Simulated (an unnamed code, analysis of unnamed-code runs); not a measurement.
# V_La (−1) in a 90-atom cell of La2O3 (P-3m1), part 2 of 2

Aim: the structure, spin and electronic states of V_La in La2O3 (P-3m1) with charge −1. The model is a cell of 90 host atoms with 1 La taken out.

unnamed code; plane-wave PAW DFT, PBE; relaxation and single points of a defect supercell at fixed charge in a uniform background.

So far: The starting structure; Relaxing the atoms, PBE.

## Step 3: Single point on the relaxed structure

Level of this step: plane-wave PAW DFT, PBE; single point of a charged defect supercell on the structure relaxed with PBE; PAW set soft_1 (unnamed code).

This run also reports how far each state near the gap is spread.

File qm1.point/input.yaml:

```yaml
crystal:
  checkpoint: "../qm1.relax_smeared.run"
  host: checkpoint
total_charge: -1
basis:
  ecutwfc: 420
  xc_grid: 2
hamiltonian:
  xc: pbe
  pseudopotentials: { kind: paw, paw: { folder: soft_1 } }
kpoints:
  mp_grid: { grid: [1, 1, 1] }
scf:
  occupations: { method: fermi_dirac, width: 0.01 }
  max_iter: 80
output:
  forces: true
  eigenvalues: true
  charged_corrections:
    epsilon: [4.91, 4.91, 4.84]
    static_epsilon: [26.3, 26.3, 27.07]
    defect_position: [0.555556, 0.444444, 0.376315]
  eigenstates: { localisation: true }
  populations: true
  band_densities: [{ bands: [v1, v1] }, { bands: [c1, c1] }]
  write_density: true
  write_potential: true
  volumetric_format: npy
checkpoint:
  read: "../qm1.relax_smeared.run"
  write: "../qm1.point.run"
  compress: false
  write_wavefunctions: false
  write_every: 100000
```

The run is started by

```console
$ dft run input.yaml --threads 4 --pin off --max-ram 11304MiB --backend cpu --events-out ev --progress --plain --runs-dir out
```

Numbers of over 12 decimals in the logs are rounded to 6 here.

The program printed:

```text
[...]
Warning: at least one further symmetry operation maps every atom of the structure, as the run holds it, onto an atom to within 2.60e-5 (fractional), and is not used: no operation is sought that the atoms, as the run holds them, miss by more than 2.00e-5, [...]
crystal.checkpoint: the structure is that of <dir>, a `relax` run, at its step 9: its result, under pbe at a charge of -1 e; 89 atoms read, 0 with a starting moment; crystal.structure_sha256 for this input is
La: projections on atomic orbitals take those of the free atom [Kr 4d10] 4f0 5s2 5p6 5d1 6s2, of charge +0.00 (hamiltonian.pseudopotentials.projection_atoms); the dataset's partial waves leave at most 1.9e-5 of an orbital's norm unspanned inside its sphere
[...]
Crystal: 89 atoms, lattice volume = 1497.829 Å³
Basis set: ecut = 420 eV, 29333 PW (Γ), exchange–correlation on 160×160×180 points (8 copies of the dense FFT grid, shifted against one another)
Bands: 444, of which v1, the nominal top of the filled ones, is band 355 counted from 1 (354 counted from 0)
Symmetry: 1 space group operations
[...]
k-points: 1
[...]
Stability of the state it starts from, as read at its close in the unpolarized treatment: not read negative (Ritz values of 1 − χ₀K, real part plus size of imaginary part, from 1.1 to 1.3, by its mixing steps under no symmetry)
[...]
SCF iter   1: F=—  HF=-249553.490478 eV  |F-HF|=—  |Δ(HF+E_count)|=         —  Δρ=1.34e-6  dr2=5.35e-8  ethr=2.38e-11  ⟨swp⟩=3.0  Hψ=1086  notcnv=0
[...]
SCF iter   2: F=-249553.490478 eV  HF=-249553.490478 eV  |F-HF|=3.45e-8  |Δ(HF+E_count)|=   1.51e-9  Δρ=1.08e-6  dr2=3.71e-8  ethr=7.53e-12  ⟨swp⟩=7.0  Hψ=2462  notcnv=0
SCF 1 converged in 2 iterations: F = -249553.490478 eV  dr2 = 3.71e-8
[...]
SCF converged after 2 iterations
Free energy (F): -249553.490478 eV
[...]
Internal energy: -249553.455447 eV  (E = F + TS)
E sigma→0 (E₀):  -249553.472963 eV
Entropy (-TS):   -0.035031 eV (-0.394 meV/atom)
Fermi energy:    9.034834 eV
[...]
--- Forces (eV/Å), atoms counted from 1 ---
  atom   1  La     0.00120549    -0.00170085    -0.00145842
  atom   2  La    -0.00196007    -0.00107840     0.00198782
  [... 31 atoms left out ...]
  atom  34  O     -0.00022983    -0.00214401    -0.00056073
  [... 2 atoms left out ...]
  atom  37  La    -0.00007804    -0.00477170    -0.00313221
  [... 4 atoms left out ...]
  atom  42  O     -0.00028349    -0.00009970    -0.00414633
  atom  43  O     -0.00183034     0.00095205    -0.00049235
  [... 2 atoms left out ...]
  atom  46  La    -0.00372567     0.00250219    -0.00343897
  atom  47  O     -0.00020129     0.00017366     0.00365745
  [... 1 atom left out ...]
  atom  49  O      0.00185079     0.00109082     0.00097781
  [... 23 atoms left out ...]
  atom  73  O      0.00206611     0.00103757    -0.00085561
  [... 5 atoms left out ...]
  atom  79  O     -0.00181767     0.00113005     0.00125306
  [... 9 atoms left out ...]
  atom  89  O      0.00019140    -0.00268633     0.00063040
  max |Σ_I F_I| component: 2.99e-5 eV/Å
[...]
F Makov-Payne    = n/a  (the rows are of the electrons' constant alone; dft place-levels tells what screens the charge)
[...]
--- Band table (eV) ---
[...]
--- Löwdin populations: 89 sites ---
  site symbol       q [e]
     0     La     10.1471
     1     La     10.1846
  [... 31 atoms left out ...]
    33      O      6.4712
  [... 2 atoms left out ...]
    36     La     10.1020
  [... 4 atoms left out ...]
    41      O      6.5017
    42      O      6.4712
  [... 2 atoms left out ...]
    45     La     10.1020
    46      O      6.4912
  [... 1 atom left out ...]
    48      O      6.6086
  [... 23 atoms left out ...]
    72      O      6.4712
  [... 5 atoms left out ...]
    78      O      6.6086
  [... 9 atoms left out ...]
    88      O      6.6085
  spilling = 0.002057 (of n_electrons = 710.000000)
--- Band densities, each state counted as filled ---
  window                                       electrons  max residual (eV)  cut levels
  bands: [v1, v1]                               2.000000             2.0e-9           1
  bands: [c1, c1]                               2.000000             2.0e-9           1
```

Run time: 24 s. Hardware: 4 threads of Arm Neoverse V1, shared host; peak memory 2.1 GiB; 93 s of CPU time.

States next to the filling edge at the first k-point, on the run's own zero (eigenstates.tsv). The participation number counts the atoms that a state is spread over, of 89; bands count from 0.

| spin | band | energy (eV) | occupation | participation | largest share on | share |
| --- | --- | --- | --- | --- | --- | --- |
| both | 350 | 8.940 | 2.00 | 39.7 | O28 | 0.05 |
| both | 351 | 8.950 | 2.00 | 40.8 | O79 | 0.06 |
| both | 352 | 8.950 | 2.00 | 40.8 | O74 | 0.06 |
| both | 353 | 9.015 | 1.75 | 27.9 | O67 | 0.09 |
| both | 354 | 9.032 | 1.12 | 27.4 | O49 | 0.11 |
| both | 355 | 9.032 | 1.12 | 27.5 | O79 | 0.13 |
| both | 356 | 12.961 | 0.00 | 71.4 | La65 | 0.02 |
| both | 357 | 12.961 | 0.00 | 71.4 | La71 | 0.02 |
| both | 358 | 13.028 | 0.00 | 61.7 | La60 | 0.04 |
| both | 359 | 13.046 | 0.00 | 52.0 | La26 | 0.04 |
| both | 360 | 13.046 | 0.00 | 52.0 | La26 | 0.04 |

Valence electrons by atom (Löwdin), nearest atoms first, with the excess over far atoms of the same element, which can also hold differences between inequivalent host sites (the log counts sites from 0):

| atom | distance from the centre (Å) | electrons | excess |
| --- | --- | --- | --- |
| O43 | 2.52 | 6.471 | -0.079 |
| O34 | 2.53 | 6.471 | -0.079 |
| O73 | 2.53 | 6.471 | -0.079 |
| O49 | 3.05 | 6.609 | 0.058 |
| O89 | 3.05 | 6.609 | 0.058 |
| O79 | 3.06 | 6.609 | 0.058 |
| O42 | 3.40 | 6.502 | -0.049 |
| O47 | 3.69 | 6.491 | -0.059 |

Electrostatic potential energy in the ac plane at fractional y = 0.444, through the centre, with atoms of La and O within 0.45 Å of it. With pseudopotentials it is smooth inside the atoms' cores, unlike the true potential.

Values in eV, 13 rows by 16 columns, each cell a mean:
```
 12  13   3 -11  -4  10  13   6 -13 -13   5  13  11  -4 -12   2
 10  11 -13 -15 -22   5  12  -2 -21 -20  -4  12   6 -22 -15 -15
 13  13   4 -10  -3  11  13  10  -3  -3   9  13  11  -3 -10   3
 11  11  10 -10   3  12  11  13  -1  -2  13  11  12   4 -10  10
  4   3   8 -13   1   7   2   8  -9 -10   8   2   6   2 -13   7
  8   8  11  13  13   9   6  10  13  14  10   6   9  12  13  12
 13  13  10   6   8  12  13  14  15  15  14  14  12   8   5  10
 12  12  -6 -19 -18   6  15  16  16  16  16  15   7 -17 -19  -8
 12  12  -6 -19 -18   7  15  16  16  16  16  15   8 -17 -19  -8
 13  13  11   4   8  12  14  15  15  15  15  14  13   9   4  11
  8   7   6 -24  -4   9   7  11  12  12  11   7   9  -2 -25   5
  4   4  10   5  10   7   4  10 -16 -17   9   4   6  10   5  10
 11  11  12  12  12  12  11  12   7   7  12  12  12  12  12  12
```
Columns run along a (11.8 Å; values clipped at the 3rd and 97th percentile), rows up along c (12.4 Å). Atoms in or near the plane, at fractional coordinates: La at (0.23, 0.38), O at (0.22, 0.18), La at (0.22, 0.88), O at (0.23, 0.68), O at (0.56, 0.10), La at (0.56, 0.89), O at (0.56, 0.67), La at (0.89, 0.38), O at (0.89, 0.18), La at (0.89, 0.88), O at (0.89, 0.68).

Valence density in the ac plane at fractional y = 0.444, through the centre, with atoms of La and O within 0.45 Å of it. It is the smooth field of the valence electrons, not physical close to the nuclei.

Ten steps, logarithmic in the rise over the least value, from '0' (0.0 e/Å³) to '9' (7.1 e/Å³), each cell a mean:
```
222222344322111234543211122234432
211135666532112356666421123566653
211246677652222467776522224667764
222246666642222356666422224667664
222224555432222234553222222455542
111112344311111123332111111244431
111124687521111246764211112478752
222235899632222358996322223589963
344334677533443347875334433467753
333322333223343223432233432233322
233211111112222111111122221111111
222211111112221000000011221111111
222212344321110000000001112334332
211135666542100000000000113566653
211246677652110000000000124677764
222235676642211000000011224667664
222224555432221000000011222455542
111112343211111000000001111234321
111124676421111001110001112467752
222236899632222123432122223589964
334334787533333347875333333478753
233322343222333358996323332233322
222211111112222246764222221111111
222211111112211123332111221111111
```
Columns run along a (11.8 Å), rows up along c (12.4 Å). Atoms in or near the plane, at fractional coordinates: La at (0.23, 0.38), O at (0.22, 0.18), La at (0.22, 0.88), O at (0.23, 0.68), O at (0.56, 0.10), La at (0.56, 0.89), O at (0.56, 0.67), La at (0.89, 0.38), O at (0.89, 0.18), La at (0.89, 0.88), O at (0.89, 0.68).

From the caveats of place-levels on the PBE run of this state at the zone centre alone, each cut to its opening words:

- charge −1: it parts from the run at its places by a charge that spreads by about 4.6 Å along one vector (2.1 Å or more is wide), by its potential at epsilon [4.91, 4.91, [...]
- charge −1: its only k-point is the zone centre, where a defect's energies can be off by tenths of an eV or more
- charge −1: its displacements don't fall off away from the defect: farther atoms stand 0.043 Å off the host's places

## Step 4: Results

| Property | Result |
| --- | --- |
| charge | −1 |
| total moment | none, the run has no spin polarisation |
| energy over the lowest state of this charge, uncorrected | 0.07 eV |
| energy gained in the first finished relaxation of this state as set up | 2.71 eV, from the randomly displaced start |
| largest displacement from the ideal sites | 0.94 Å |
| atoms nearest to the centre | O 2.52, O 2.53, O 2.53, O 3.05, O 3.05, O 3.06 Å |
| correction by place-levels, image charge and alignment (PBE) | 0.45 eV |
| states at the filling edge | filled in part |

In words: At charge −1 the cell relaxes by 2.71 eV from its start (a figure that depends in part on that start) in its first finished relaxation; after the last one (PBE) atoms stand up to 0.94 Å from the ideal sites. place-levels (PBE) holds charge −1 at 2 μB (lowest) and 0 μB (0.08 eV over the lowest), and puts (0/−1) at 0.11 eV above the valence top, with a gap of 3.84 eV. Another run of this charge, with another spin or start, lies 0.07 eV lower under PBE at the zone centre alone, a margin that sampling or further relaxation can turn. The energy fell by 2.711 eV from the randomly displaced start; against the sites as typed, O42 ends farthest off, by 0.94 Å, once the mean shift is taken out. Under PBE at the zone centre alone, some levels at the filling edge are filled in part, under a smearing of 0.01 eV. Keep in mind: sampling at the zone centre alone can move energies of charged and open-shell states by tenths of an eV or more in cells of this size; PBE makes the gap too small and tends to spread out bound carriers; spin–orbit coupling, which can matter with heavy atoms, is left out.

[Logs are printed without paths, hosts, clocks, repeated set-up lines and the standing remarks that a program may print on its own settings, such as how far it seeks lower states.]

[Hosts, paths, dates, database ids (printed as entryN), source tags and the programs' standing remarks are cut or masked in the printed files.]

[A defect's name tells the site on which it was built; relaxed atoms can leave that site.]

[For some hosts the program warned that the k-mesh of the response run may be too coarse for force constants and the static dielectric constant; such warnings are not shown here.]
